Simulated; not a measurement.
# MnGe: Hubbard U from linear response, part 2 of 2

Aim: a Hubbard U for Mn in MnGe from linear response, and how it converges.

functionals named at each step; plane waves, collinear spin, no spin–orbit coupling.

So far, computed U (eV): step 4 (PBE, one cell) 4.50; step 5 (PBE, q-mesh 2×2×2) 4.71; step 6 (PBE, shifted q-mesh 2×2×2) 4.73.

**7. PBE, one cell, self-consistent**

Level of this step: PBE with U on Mn d by self-consistent linear response, ortho-atomic projectors.

The one-shot value comes from a state without U, which may be far from the corrected one. Cycling feeds each U back until it stands.

Input file input.yaml:

```yaml
crystal:
  lattice:
    - [4.72500306, 0.0, 0.0]
    - [0.0, 4.72500306, 0.0]
    - [0.0, 0.0, 4.72500306]
  atoms:
    - { symbol: Mn, position: [0.63711182, 0.13711182, 0.36288818], spin: 2.2 }
    - { symbol: Mn, position: [0.13711182, 0.36288818, 0.63711182], spin: 2.2 }
    - { symbol: Mn, position: [0.36288818, 0.63711182, 0.13711182], spin: 2.2 }
    - { symbol: Mn, position: [0.86288818, 0.86288818, 0.86288818], spin: 2.2 }
    - { symbol: Ge, position: [0.34236337, 0.84236337, 0.65763663] }
    - { symbol: Ge, position: [0.84236337, 0.65763663, 0.34236337] }
    - { symbol: Ge, position: [0.65763663, 0.34236337, 0.84236337] }
    - { symbol: Ge, position: [0.15763663, 0.15763663, 0.15763663] }
magnetization:
  spin_polarized: true
kpoints:
  mp_grid: { grid: [6, 6, 6] }
hamiltonian:
  xc: pbe
  hubbard:
    sites: [{ species: Mn, l: d, u_eff: self-consistent }]
    projectors: ortho-atomic
    lr: { max_cycles: 12 }
scf:
  occupations: { method: fermi_dirac, width: 0.1 }
output:
  eigenvalues: true
```

Started as:

```sh
dft run input.yaml --threads 4 --pin off --max-ram 14336MiB --backend cpu --events-out ev --progress --plain --runs-dir out
```

Numbers of over 12 decimals in the logs are rounded to 6 here.

The program printed:

```text
[...]
LR-U cycle 1: input U_eff = [0.000, 0.000, 0.000, 0.000] eV
Crystal: 8 atoms, lattice volume = 105.489 Å³
Basis set: ecut = 420 eV, 2103 PW (Γ)
Bands: 75, of which v1, the nominal top of the filled ones, is band 58 counted from 1 (57 counted from 0)
Symmetry: 12 space group operations
[...]
k-points: 24 of 216 (time reversal used)
[...]
k-point 1 ↑: bands = [... 54 lower, 13.0951, 13.6346, 13.6692, 13.7876, 14.1347, 14.2668, 14.7388, 14.7699, ... 13 higher]
  k-point 2 ↑: bands = [... 54 lower, 13.2917, 13.3788, 13.5305, 13.6175, 13.9051, 14.1247, 14.5547, 14.7264, ... 13 higher]
  k-point 23 ↓: bands = [... 54 lower, 18.7480, 18.7480, 19.0613, 19.0613, 19.0613, 19.0613, 19.8422, 19.8422, ... 13 higher]
Occupation matrices written to <dir>
[key lines of the parts left out:]
SCF converged after 19 iterations
Magnetization: 12.3855 μB (64.1928 up, 51.8072 down)
Free energy (F): -32764.284377 eV
Fermi energy:    17.094176 eV
```

Run time: 11 min. Hardware: 4 threads of Arm Neoverse V1, shared host; peak memory 0.96 GiB; 44 min of CPU time.

U by cycle:

```tsv
cycle	U put in (eV)	largest change (eV)
1	0	4.5
2	4.50	0.76
3	3.74	0.22
4	3.96	0.087
5	3.87	0.036
6	3.91	0.014
7	3.89	0.0058
```

Site by site:

```tsv
site	electrons	χ₀ (1/eV)	χ (1/eV)	U (eV)
Mn1 and 3 alike	5.869	-0.5467	-0.1725	3.90
```

For Mn1 the on-site elements alone give 1/χ₀ − 1/χ = 3.97 eV, the inverses of the full matrices 3.77 eV, and the program reports 3.90 eV, after an interpolation towards a dense mesh that it makes on unshifted meshes and on single cells of several shells. The state, moments and gap printed next belong to the closing SCF at this U.

Numbers from this step:

* magnetization: 12.39 μB
* final state: ferromagnetic
* largest moment: 3.31 μB

U on Mn is 3.90 eV here against 4.50 eV (-13 %) in the run that differs in self-consistency alone (PBE, one cell), at 7.8 times its CPU time. Both come from one cell, whose images are shifted too.

**8. PBE, q-mesh 2×2×2, atomic projectors**

The orbitals on which electrons are counted define U, so another set of projectors gives another number.

input.yaml: that of step 7 with these lines changed.

```diff
@@ -21,5 +21,5 @@
   hubbard:
-    sites: [{ species: Mn, l: d, u_eff: self-consistent }]
-    projectors: ortho-atomic
-    lr: { max_cycles: 12 }
+    sites: [{ species: Mn, l: d, u_eff: linear-response }]
+    projectors: atomic
+    lr: { qmesh: [2, 2, 2] }
 scf:
```

The program printed:

```text
[...]
LR-U cycle 1: input U_eff = [0.000, 0.000, 0.000, 0.000] eV
Crystal: 8 atoms, lattice volume = 105.489 Å³
Basis set: ecut = 420 eV, 2103 PW (Γ)
Bands: 75, of which v1, the nominal top of the filled ones, is band 58 counted from 1 (57 counted from 0)
Symmetry: 12 space group operations
[...]
k-points: 24 of 216 (time reversal used)
[...]
k-point 1 ↑: bands = [... 54 lower, 13.5142, 14.2184, 14.2498, 14.2836, 14.5600, 14.8080, 15.2240, 15.2304, ... 13 higher]
  k-point 2 ↑: bands = [... 54 lower, 13.7424, 13.7452, 14.0476, 14.0997, 14.5200, 14.6147, 15.0151, 15.1581, ... 13 higher]
  k-point 23 ↓: bands = [... 54 lower, 18.2289, 18.2289, 18.5224, 18.5224, 18.5224, 18.5224, 19.1903, 19.1903, ... 13 higher]
Occupation matrices written to <dir>
[key lines of the parts left out:]
SCF converged after 16 iterations
Magnetization: 10.7988 μB (63.3994 up, 52.6006 down)
Free energy (F): -32765.320616 eV
Fermi energy:    16.881612 eV
```

The job ended after 17 min (4 threads; peak memory 4 GiB).

Bare and screened response, and U:

```tsv
site	electrons	χ₀ (1/eV)	χ (1/eV)	U (eV)
Mn1 and 3 alike	6.627	-1.349	-0.2430	3.43
```

For Mn1 the on-site elements alone give 1/χ₀ − 1/χ = 3.37 eV, the inverses of the full matrices 3.40 eV, and the program reports 3.43 eV, after an interpolation towards a dense mesh that it makes on unshifted meshes and on single cells of several shells. The state, moments and gap printed next belong to the closing SCF at this U.

Numbers from this step:

```
magnetization  : 10.80 μB
final state    : ferromagnetic
largest moment : 2.929 μB
```

U on Mn is 3.43 eV here against 4.71 eV (-27 %) in the run that differs in the projectors alone (PBE, q-mesh 2×2×2), at 1.7 times its CPU time.

**9. PBE, q-mesh 2×2×2, D4 dispersion, anderson mixing with step 0.2**

A mesh of wavevectors stands for a supercell in which the shifted site is farther from its images. Changed on purpose: D4 dispersion, anderson mixing with step 0.2.

input.yaml: that of step 8 with these lines changed.

```diff
@@ -22,6 +22,8 @@
     sites: [{ species: Mn, l: d, u_eff: linear-response }]
-    projectors: atomic
+    projectors: ortho-atomic
     lr: { qmesh: [2, 2, 2] }
+  dispersion: d4
 scf:
   occupations: { method: fermi_dirac, width: 0.1 }
+  mixing: { algorithm: anderson, beta: 0.2 }
 output:
```

The program printed:

```text
[...]
LR-U cycle 1: input U_eff = [0.000, 0.000, 0.000, 0.000] eV
Crystal: 8 atoms, lattice volume = 105.489 Å³
Basis set: ecut = 420 eV, 2103 PW (Γ)
Bands: 75, of which v1, the nominal top of the filled ones, is band 58 counted from 1 (57 counted from 0)
Symmetry: 12 space group operations
[...]
k-points: 24 of 216 (time reversal used)
[...]
k-point 1 ↑: bands = [... 54 lower, 12.5812, 13.0239, 13.0618, 13.3157, 13.7991, 13.8507, 14.3695, 14.4178, ... 13 higher]
  k-point 2 ↑: bands = [... 54 lower, 12.7622, 12.8443, 12.9258, 13.2183, 13.4519, 13.7338, 14.2171, 14.3857, ... 13 higher]
  k-point 23 ↓: bands = [... 54 lower, 19.1452, 19.1452, 19.3375, 19.3375, 19.3375, 19.3375, 20.2865, 20.2865, ... 13 higher]
Occupation matrices written to <dir>
[key lines of the parts left out:]
SCF converged after 22 iterations
Magnetization: 13.3363 μB (64.6681 up, 51.3319 down)
Free energy (F): -32765.950508 eV
Fermi energy:    17.307240 eV
```

Run time: 10 min. Hardware: 4 threads; peak memory 2.9 GiB; 40 min of CPU time.

The response of each shell:

```tsv
site	electrons	χ₀ (1/eV)	χ (1/eV)	U (eV)
Mn1 and 3 alike	6.098	-1.455	-0.1875	4.71
```

For Mn1 the on-site elements alone give 1/χ₀ − 1/χ = 4.65 eV, the inverses of the full matrices 4.68 eV, and the program reports 4.71 eV, after an interpolation towards a dense mesh that it makes on unshifted meshes and on single cells of several shells. The state, moments and gap printed next belong to the closing SCF at this U.

Read from the output:

| Quantity | Value |
| --- | --- |
| magnetization | 13.34 μB |
| final state | ferromagnetic |
| largest moment | 3.521 μB |

U on Mn is 4.71 eV here against 4.71 eV (+0.0 %) in the run that differs in the settings alone (PBE, q-mesh 2×2×2), at 1.0 times its CPU time.

**10. PBE, q-mesh 2×2×2, self-consistent**

The one-shot value comes from a state without U, which may be far from the corrected one. Cycling feeds each U back until it stands.

input.yaml: that of step 9 with these lines changed.

```diff
@@ -21,9 +21,7 @@
   hubbard:
-    sites: [{ species: Mn, l: d, u_eff: linear-response }]
+    sites: [{ species: Mn, l: d, u_eff: self-consistent }]
     projectors: ortho-atomic
-    lr: { qmesh: [2, 2, 2] }
-  dispersion: d4
+    lr: { qmesh: [2, 2, 2], max_cycles: 10 }
 scf:
   occupations: { method: fermi_dirac, width: 0.1 }
-  mixing: { algorithm: anderson, beta: 0.2 }
 output:
```

The program printed:

```text
Engine: dft, aarch64-unknown-linux-gnu
Pseudopotentials: kind: paw
Pseudopotential: Mn, paw, valence charge 15, recommended cutoff 420 eV (normal), Mn.paw
Pseudopotential: Ge, paw, valence charge 14, recommended cutoff 420 eV (normal), Ge.paw
Functional definition: PBE
  parameter kappa = 0.804
  parameter beta = 0.066725
  exchange = pbe_x(kappa = kappa, mu = beta*pi^2/3)
  correlation = pbe_c(beta = beta)
davidson cushion auto → off  (block headroom 12 ≥ Hubbard manifold empty extent 10; pin scf.eigensolver.cushion to override)
[...]
spin=Collinear: Kerker preconditioning applied to the charge; magnetization (m = ρ↑ − ρ↓) channel mixes plain (no charge-response kernel on spin).
[...]
SCF 4 converged in 13 iterations: F = -32763.764799 eV  dr2 = 6.93e-13
[...]
NSCF: frozen V_eff on 24 k-points
NSCF: frozen V_eff on 224 k-points
DFPT response loops at q = (0, 0, -0.5) (fractional): mixed as the last ones told, above
NSCF: frozen V_eff on 224 k-points
DFPT response loops at q = (0, -0.5, -0.5) (fractional): mixed as the last ones told, above
NSCF: frozen V_eff on 40 k-points
DFPT response loops at q = (0, 0, 0) (fractional): mixed as the last ones told, above
```

Wall time 29 min (4 threads); peak memory 3.2 GiB.

The run was stopped unfinished when the time set aside for it ran out, so what it printed is not taken as a result.

**11. All values together**

```tsv
run	k-mesh	state of the response	U(Mn) (eV)	largest moment at that U (μB)	CPU time
PBE	7×7×7	-	0	1.98	76 s
PBE, one cell	6×6×6	chosen order	4.50	3.47	5.6 min
PBE, q-mesh 2×2×2	6×6×6	chosen order	4.71	3.52	39 min
PBE, shifted q-mesh 2×2×2	8×8×8	chosen order	4.73	3.52	2.4 h
PBE, one cell, self-consistent	6×6×6	chosen order	3.90	3.31	44 min
PBE, q-mesh 2×2×2, atomic projectors	6×6×6	chosen order	3.43	2.93	68 min
PBE, q-mesh 2×2×2, D4 dispersion, anderson mixing with step 0.2	6×6×6	chosen order	4.71	3.52	40 min
```

**12. Results**

| Item | Value |
| --- | --- |
| U(Mn), one-shot value on the finest mesh | 4.73 eV |
| U(Mn), self-consistent (one cell) | 3.90 eV |
| range of U(Mn) over these recipes | 3.43 to 4.73 eV |

What this shows: Linear response puts U for Mn in MnGe at 4.7 eV (PBE, shifted q-mesh 2×2×2), and the recipes tried spread from 3.4 to 4.7 eV. The cheapest one-shot value (PBE, one cell) is 4.50 eV and that on the finest mesh (PBE, shifted q-mesh 2×2×2) 4.73 eV, -5 % apart, at 26 times the CPU time. Iterating U to self-consistency took 7 cycles and ends at 3.90 eV, against 4.50 eV in one shot on the same sampling. The magnetic states on which the responses were measured: chosen order; 2 starts finished among the 2 run to choose the order.

1 further run of the session is left out of this account and of its counts and ranges: runs hit by known faults of a program or its files, repeats, responses too ill-conditioned to give a U, cells squeezed past sense, harmless faults, or fits whose shells could not be counted again from the structure.

[Logs and program files are shortened in this print: banners, set-up blocks, solver, clock and traceback lines can be left out without a mark of their own.]

[Logs are printed without paths, hosts, clocks, repeated set-up lines and the standing remarks that a program may print on its own settings, such as how far it seeks lower states.]

[Hosts, paths, dates, database ids (printed as entryN), source tags and the programs' standing remarks are cut or masked in the printed files.]

[Where a cell is said to come from a database of computed structures, the database is the Materials Project.]
